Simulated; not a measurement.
## SiC (Moissanite 3C): the band gap under zero-point and thermal motion

Aim: by how much do lattice vibrations shift the gap of SiC (Moissanite 3C) at 0 K and on heating?

Program: an electronic-structure code. Level of theory: DFT PBE, scalar-relativistic, plane waves, PAW. Results are calculated unless marked as measured.

**What experiment says.**

“Insight into the structural, elastic and electronic properties of a new orthorhombic 6O-SiC polytype” (2020, pmc:7200658) quotes from earlier work for SiC, cubic 3C zincblende (literature value): band gap (indirect gap) 2.4 eV [literature value; measurement temperature and method not stated].

“Thermal Expansion of 3C-SiC Obtained from In-Situ X-ray Diffraction at High Temperature and First-Principal Calculations” (2022, pmc:9505936) quotes from earlier work for SiC, zinc blende (3C, beta) (bulk crystal): bulk modulus (bulk modulus B) 225 GPa [quoted from earlier work; slightly different from the 221 GPa implied by the listed …].

For SiC, 3C zinc blende (undoped polycrystalline, with stacking faults), “Role of Spin, Phonon and Plasmon Dynamics on Ferromagnetism in Cr doped 3C-SiC” (2018, arxiv:1810.03146) gives, by Raman scattering, 488 nm: Raman mode (TO at Gamma) 796 cm⁻¹ [overlaps with a disorder-induced band at 789 cm-1; sample has stacking faults …].

“Optical properties of silicon carbide for astrophysical applications I. New laboratory infrared reflectance spectra and optical constants” (2008, arxiv:0803.1210) reports for SiC, 3C (zinc blende), by FTIR reflectance, classical dispersion analysis (high-purity CVD 3C-SiC wafer, 292 K): infrared mode (TO at Gamma) about 797.5 cm⁻¹ [TO position from reflectance band and dispersion fit; imperfect surface polish].

**1. Starting point**

It takes space group F-43m (No. 216, cubic). Conventional cell: a = 4.358 Å, b = 4.358 Å, c = 4.358 Å, α = 90.00°, β = 90.00°, γ = 90.00°. Nearest to Si lie 4 C at 1.89 Å. C has 4 Si at 1.89 Å nearest. Farther neighbours are not listed.

**2. Run at the given cell**

The cell keeps its given size, so that the results do not carry the functional's error in volume. Symmetry or small forces leave the ions in place.

input.yaml reads:

```yaml
crystal:
  lattice:
    - [0.0, 2.179, 2.179]
    - [2.179, 0.0, 2.179]
    - [2.179, 2.179, 0.0]
  atoms:
    - { symbol: Si, position: [0.0, 0.0, 0.0] }
    - { symbol: C, position: [0.75, 0.75, 0.75] }
kpoints:
  mp_grid: { grid: [10, 10, 10] }
hamiltonian:
  xc: pbe
scf:
  occupations: { method: gaussian, width: 0.02 }
output:
  forces: true
  stress: true
  eigenvalues: true
  populations: true
  write_density: true
  write_potential: true
  elf: true
  volumetric_format: npy
```

Launch:

```
$ dft run input.yaml --threads 4 --pin off --max-ram 16384MiB --backend cpu --events-out ev --progress --plain --runs-dir out
```

Numbers of over 12 decimals in the logs are rounded to 6 here.

The program printed:

```text
Engine: dft, aarch64-unknown-linux-gnu
Pseudopotentials: kind: paw
Pseudopotential: Si, paw, valence charge 4, recommended cutoff 420 eV (normal), Si.paw
Pseudopotential: C, paw, valence charge 4, recommended cutoff 420 eV (normal), C.paw
Functional definition: PBE
  parameter kappa = 0.804
  parameter beta = 0.066725
  exchange = pbe_x(kappa = kappa, mu = beta*pi^2/3)
  correlation = pbe_c(beta = beta)
Crystal: 2 atoms, lattice volume = 20.692 Å³
Basis set: ecut = 420 eV, 411 PW (Γ), exchange–correlation on 48×48×48 points (8 copies of the dense FFT grid, shifted against one another)
Bands: 8, of which v1, the nominal top of the filled ones, is band 4 counted from 1 (3 counted from 0)
Symmetry: 24 space group operations
Space group: F-43m (ITA 216), of the structure as read, at distance tolerance 2.7e-5 Å
k-points: 47 of 1000 (time reversal used)
Non-local potential: Si, projectors of the file, l = 0: 2, l = 1: 2, l = 2: 2
Non-local potential: C, projectors of the file, l = 0: 2, l = 1: 2, l = 2: 1
PAW form: soft (Blöchl's): semilocal exchange-correlation on the pseudo side does not see the compensation charge
PAW one-centre angular grid: Si, 110 points (default); XC on 64 Gauss nodes
PAW one-centre angular grid: C, 110 points (default); XC on 64 Gauss nodes
Initial density: superposition of atomic densities (neutral atoms: chi_scale 0, normalization atom), corrected by the library's trained network
Initial wavefunctions: pseudopotential atomic-orbital guess
Functional: x = pbe(κ = 0.804, μ = 0.219515), c = pbe(β = 0.066725)
SCF iter   1: F=—  HF=-887.156967 eV  |F-HF|=—  |Δ(HF+E_count)|=         —  Δρ=2.26e-3  dr2=1.09e-3  ethr=1.77e-3  ⟨swp⟩=6.1  Hψ=3156  notcnv=0
preconditioner: auto → none  [insulator: Δε(μ)=1.336 eV  Ē_g=14.040 eV  σ=0.020 eV  W_gap=1.00  n_scr=0 (ndim 8)  ℏωp=23.1 eV  f_vac=0.000  D(μ)=0.00/eV (n_scr^D=0)  ε∞_Penn≈3.7]
SCF iter   2: F=—  HF=-887.156950 eV  |F-HF|=—  |Δ(HF+E_count)|=   1.64e-5  Δρ=8.43e-4  dr2=9.22e-5  ethr=1.36e-5  ⟨swp⟩=2.5  Hψ=1069  notcnv=0
SCF iter   3: F=—  HF=-887.156961 eV  |F-HF|=—  |Δ(HF+E_count)|=   1.09e-5  Δρ=3.59e-4  dr2=6.51e-6  ethr=1.15e-6  ⟨swp⟩=2.6  Hψ=558  notcnv=0
SCF iter   4: F=—  HF=-887.156988 eV  |F-HF|=—  |Δ(HF+E_count)|=   2.65e-5  Δρ=4.17e-5  dr2=3.09e-7  ethr=8.13e-8  ⟨swp⟩=2.1  Hψ=550  notcnv=0
iter 5 did not close the SCF: its close was put off for the readings that it lacked (scf_convergence_deferred on its scf_iter line)
SCF iter   5: F=-887.156988 eV  HF=-887.156988 eV  |F-HF|=1.86e-9  |Δ(HF+E_count)|=   1.57e-7  Δρ=2.96e-6  dr2=7.53e-10  ethr=3.86e-9  ⟨swp⟩=2.2  Hψ=551  notcnv=0
SCF iter   6: F=-887.156988 eV  HF=-887.156988 eV  |F-HF|=3.23e-11  |Δ(HF+E_count)|=   1.84e-9  Δρ=3.24e-7  dr2=9.50e-12  ethr=9.42e-12  ⟨swp⟩=4.4  Hψ=1683  notcnv=0
SCF 1 converged in 6 iterations: F = -887.156988 eV  dr2 = 9.50e-12
  greatest PAW one-centre occupation: 0.645 electrons in one spin orbital (limit 2), on the C atom at site 1 (counted from 0), in its partial waves of l = 0
SCF converged after 6 iterations
Free energy (F): -887.156988 eV
Harris-Foulkes:  -887.156988 eV  (|F-HF|=3.23e-11)
Internal energy: -887.156988 eV  (E = F + TS)
E sigma→0 (E₀):  -887.156988 eV
Fermi energy:    10.159343 eV
--- Per-component energies (eV) ---
  E_band       = 28.694762
  E_kinetic    = 135.723460
  E_local      = -104.408718  (includes V_loc(G=0)·N_el)
  E_nonlocal   = 51.849445
  E_hartree    = 32.057423
  E_xc         = -105.503256
  E_vxc        = -109.369885  (∫ρ·V_xc dr)
  E_paw        = -612.091573  (= ΣΔE_a)
  E_vpaw       = -9.214387  (= ΣTr[D̂ρ^β])
  E_aug_tail   = 0.000011  (compensation charges beyond the density's cutoff)
  E_ewald      = -284.783780
  E_smearing   = -0.000000  (= −TS)
  E_closure    = 0.000000  (closes the sum)
  Σ components = -887.156988   (vs F -887.156988, Δ=0.00e0)
--- Forces (eV/Å), atoms counted from 1 ---
  atom   1  Si    -0.00000000     0.00000000     0.00000000
  atom   2  C      0.00000000    -0.00000000    -0.00000000
  max |Σ_I F_I| component: 1.48e-16 eV/Å
--- Stress (GPa, compression-positive) ---
        3.270198      -0.000000      -0.000000
        0.000000       3.270198       0.000000
       -0.000000       0.000000       3.270198
  P = ⅓ Tr σ = 3.2702 GPa (32.702 kbar)
--- Band table (eV; the first three rows and the last of 47) ---
  k-point 0: bands = ["-5.9243", "9.4796", "9.4796", "9.4796", "15.6933", "16.7893", "16.7893", "16.7893"]
  k-point 1: bands = ["-5.7288", "8.4712", "9.3460", "9.3460", "15.9607", "17.0320", "17.0320", "17.0581"]
  k-point 2: bands = ["-5.1514", "6.3515", "9.0392", "9.0392", "15.6774", "17.3902", "17.3902", "18.2526"]
  k-point 46: bands = ["-0.6988", "2.3441", "4.6856", "4.9084", "14.1642", "17.5362", "19.5053", "20.6798"]
--- Löwdin populations: 2 sites ---
  site symbol       q [e]
     0     Si      2.9459
     1      C      4.9773
  spilling = 0.009598 (of n_electrons = 8.000000)
```

It took 0.58 s on 4 threads of Arm Neoverse V1, shared host; peak memory 0.26 GiB; 1.8 s of CPU time.

Numbers from this step:

| Item | Value |
| --- | --- |
| free energy | -887.1570 eV |
| pressure | 3.270 GPa |
| energy per atom | -443.5785 eV |
| volume per atom | 10.35 Å³/atom |
| VBM k | 0, 0, 0 |
| CBM k | 0, -0.5, -0.5 |
| gap on the ground-state mesh | 1.359 eV |
| direct gap on the ground-state mesh | 4.546 eV |

ELF in the ac plane of a cell with a along [110], b along [-110] and c along [001] of the cube at fractional y = 0.000, with atoms of Si and C within 0.2 Å of it. It is the smooth field of the valence electrons, not physical close to the nuclei.

Ten even steps from '0' (0.02) to '9' (0.90), each cell a mean:
```
21343431212434421
33210123332211223
33100013332100123
11000001111000011
00011100000011000
00145410000355300
01478741003688620
13676763125766752
36841586347722774
48963798469844896
27997997259988994
34887884326877862
```
Columns run along a (6.2 Å), rows up along c (4.4 Å), edges of the conventional cell, whose origin can differ from the input's. Atoms in or near the plane, at fractional coordinates: Si at (0.50, 0.00), Si at (0.00, 0.00), C at (0.75, 0.25), C at (0.25, 0.25).

Electrostatic potential energy in the ac plane of a cell with a along [110], b along [-110] and c along [001] of the cube at fractional y = 0.000, with atoms of Si and C within 0.2 Å of it. With pseudopotentials it is smooth inside the atoms' cores, unlike the true potential.

Ten even steps from '_' (-58 eV) to '@' (13 eV), each cell a mean:
```
__--##@@@@@@##--__..++%%@@@@%%++..
==**%%@@@@@@%%**==++##@@@@@@@@##++
%%%%@@@@@@@@@@%%%%%%@@@@@@@@@@@@%%
@@@@@@@@@@@@@@@@@@@@@@@@@@@@@@@@@@
@@@@@@@@@@@@@@@@@@@@@@@@@@@@@@@@@@
@@@@@@@@@@@@@@@@@@@@@@@@@@@@@@@@@@
@@@@@@@@%%@@@@@@@@@@@@@@%%%%@@@@@@
@@@@@@**--**@@@@@@@@@@##====##@@@@
@@@@##::__::%%@@@@@@@@++____++@@@@
##%%##--__--%%%%####%%**....**%%##
::==####**####==::--**%%####%%**--
__::##@@@@@@**::__..==%%@@@@%%==__
```
Columns run along a (6.2 Å; values clipped at the 3rd and 97th percentile), rows up along c (4.4 Å), edges of the conventional cell, whose origin can differ from the input's. Atoms in or near the plane, at fractional coordinates: Si at (0.50, 0.00), Si at (0.00, 0.00), C at (0.75, 0.25), C at (0.25, 0.25).

Valence density in the ac plane of a cell with a along [110], b along [-110] and c along [001] of the cube at fractional y = 0.000, with atoms of Si and C within 0.2 Å of it. It is the smooth field of the valence electrons, not physical close to the nuclei.

Ten even steps from '_' (0.1 e/Å³) to '@' (1.8 e/Å³), each cell a mean:
```
__......__....______....____....__
....__________........________....
..____________......____________..
__________________________________
__________________________________
______....______________....______
____..::--::..________::----..____
____::**%%**::______..==####==..__
..::==%%@@%%==......--**@@@@**::..
..--++@@@@%%++::..::==##@@@@##==::
..::==++**++==::....--++****++--..
__..::::::::::..____::::::::::::__
```
Columns run along a (6.2 Å), rows up along c (4.4 Å), edges of the conventional cell, whose origin can differ from the input's. Atoms in or near the plane, at fractional coordinates: Si at (0.50, 0.00), Si at (0.00, 0.00), C at (0.75, 0.25), C at (0.25, 0.25).

**3. Curvature at the band edges**

The curvature is taken from levels at small steps around each extremum, in 13 directions and at two step lengths.

input.yaml, the sections that differ from step 2:

```yaml
scf:
  occupations: { method: gaussian, width: 0.01 }
  n_extra_bands: 8
output:
  eigenvalues: true
  eigenstates:
    kpoints:
      - [0.0, -0.5, -0.5]
      - [0.0, -0.497225611, -0.497225611]
      - [0.002774389, -0.5, -0.497225611]
      - [0.002774389, -0.497225611, -0.5]
      - [0.001961789, -0.498038211, -0.496076421]
      - [-0.001961789, -0.498038211, -0.5]
      - [0.001961789, -0.496076421, -0.498038211]
      - [-0.001961789, -0.5, -0.498038211]
      [... 98 more points cut here ...]
checkpoint:
  read: start.run
  write: ck
  compress: false
  write_wavefunctions: false
  write_every: 100000
# crystal, kpoints, hamiltonian: as in step 2
```

The program printed:

```text
Warning: checkpoint.read: basis.xc_grid differs: saved 2, current 1 (points along each axis for each point of the dense box; where the key is left out runs that use forces, runs that use the stress, dielectric runs by a finite field, finite-displacement phonons, runs of phonons.displacement_patterns under a GGA or a meta-GGA, phonons by method: dfpt, dielectric runs by the response, runs on support functions, runs on [...]
[...]
Crystal: 2 atoms, lattice volume = 20.692 Å³
Basis set: ecut = 420 eV, 411 PW (Γ)
Bands: 12, of which v1, the nominal top of the filled ones, is band 4 counted from 1 (3 counted from 0)
Symmetry: 24 space group operations
[...]
k-points: 47 of 1000 (time reversal used)
[...]
iter 1 solved again at ethr=1.25e-7 eV; its pass at ethr=3.10e-3 eV (dr2=9.97e-6 eV) is discarded
SCF iter   1: F=—  HF=-887.156991 eV  |F-HF|=—  |Δ(HF+E_count)|=         —  Δρ=7.19e-7  dr2=6.70e-11  ethr=1.25e-7  ⟨swp⟩=3.1  Hψ=5553  notcnv=0
eigensolver tolerance schedule: the retry pair's looser diagonalisation over-reported the residual by 148712.54 of it (diagonalisation noise at an unbounded share of the residual, at the tolerance the schedule requests for it); recorded, not acted on — ethr = c·dr2/N_el stays at c = 1.0e-1
[...]
SCF iter   2: F=-887.156991 eV  HF=-887.156991 eV  |F-HF|=8.19e-12  |Δ(HF+E_count)|=  8.55e-10  Δρ=3.01e-7  dr2=9.26e-12  ethr=1.00e-12  ⟨swp⟩=3.9  Hψ=1648  notcnv=0
SCF 1 converged in 2 iterations: F = -887.156991 eV  dr2 = 9.26e-12
[...]
NSCF: frozen V_eff on 106 k-points
SCF converged after 2 iterations
Free energy (F): -887.156991 eV
[...]
Internal energy: -887.156991 eV  (E = F + TS)
E sigma→0 (E₀):  -887.156991 eV
Fermi energy:    10.159334 eV
[...]
--- Band table (eV; the first three rows and the last of 47) ---
  k-point 0: bands = [-5.9243, 9.4796, 9.4796, 9.4796, 15.6933, 16.7893, 16.7893, 16.7893, ... 4 higher]
  k-point 1: bands = [-5.7289, 8.4712, 9.3460, 9.3460, 15.9607, 17.0320, 17.0320, 17.0581, ... 4 higher]
  k-point 2: bands = [-5.1514, 6.3515, 9.0392, 9.0392, 15.6774, 17.3902, 17.3902, 18.2526, ... 4 higher]
  k-point 46: bands = [-0.6988, 2.3441, 4.6856, 4.9084, 14.1642, 17.5362, 19.5053, 20.6798, ... 4 higher]
```

Elapsed: 1.1 s, on 4 threads; peak memory 0.26 GiB.

Numbers from this step:

```yaml
gap: 1.359 eV
least_direct_gap_at_the_extrema: 4.546 eV
```

Principal masses from central differences at 0.008 and 0.03 1/Å; none where several bands meet, where no mass tensor could be fitted or where the gap at the point is too small for a parabola. Band extrema:

| band | point | k1 | k2 | k3 | valleys in the zone | degeneracy | E - E_VBM (eV) | direct gap there (eV) | m1 (m_e) | m2 (m_e) | m3 (m_e) | DOS mass of one valley (m_e) | conductivity mass (m_e) | non-parabolicity (1/eV) |
| --- | --- | --- | --- | --- | --- | --- | --- | --- | --- | --- | --- | --- | --- | --- |
| conduction | X | 0 | -0.5 | -0.5 | 3 | 1 | 1.359 | 4.546 | 0.218 | 0.218 | 0.631 | 0.311 | 0.279 | - |
| valence | Γ | 0 | 0 | 0 | 1 | 3 | 0 | 6.214 | - | - | - | - | - | - |

Cartesian directions of the cell. Directional masses, by row:

| band | point | branch from the edge | offset from the edge (eV) | m along 100 (m_e) | m along 010 (m_e) | m along 001 (m_e) | m along 110 (m_e) | m along 101 (m_e) | m along 011 (m_e) | m along 111 (m_e) |
| --- | --- | --- | --- | --- | --- | --- | --- | --- | --- | --- |
| conduction | X | 1 | 0 | 0.665 | 0.216 | 0.216 | 0.319 | 0.319 | 0.222 | 0.281 |
| valence | Γ | 1 | 0 | 0.595 | 0.595 | 0.595 | 14.8 | 14.8 | 14.8 | 1.65 |
| valence | Γ | 2 | 0 | 0.595 | 0.595 | 0.595 | 0.595 | 0.595 | 0.595 | 1.65 |
| valence | Γ | 3 | 0 | 0.368 | 0.368 | 0.368 | 0.231 | 0.231 | 0.231 | 0.205 |

Band alignment, in eV, zero at the valence-band maximum:

|  | energy (eV) |
| --- | --- |
| conduction X | 1.36 |
| valence Γ | 0.00 |
| valence Γ | 0.00 |
| valence Γ | 0.00 |

The refined gap is 1.359 eV, within a few meV of the value on the ground-state mesh. The valence top is threefold here, which spin–orbit coupling would split.

(Part 1 of 6 ends here.)

[Launcher and loader lines and one remark on files are left out of these logs.]

[Logs are printed without paths, hosts, clocks, repeated set-up lines and the standing remarks that a program may print on its own settings, such as how far it seeks lower states.]

[Hosts, paths, dates, database ids (printed as entryN), source tags and the programs' standing remarks are cut or masked in the printed files.]
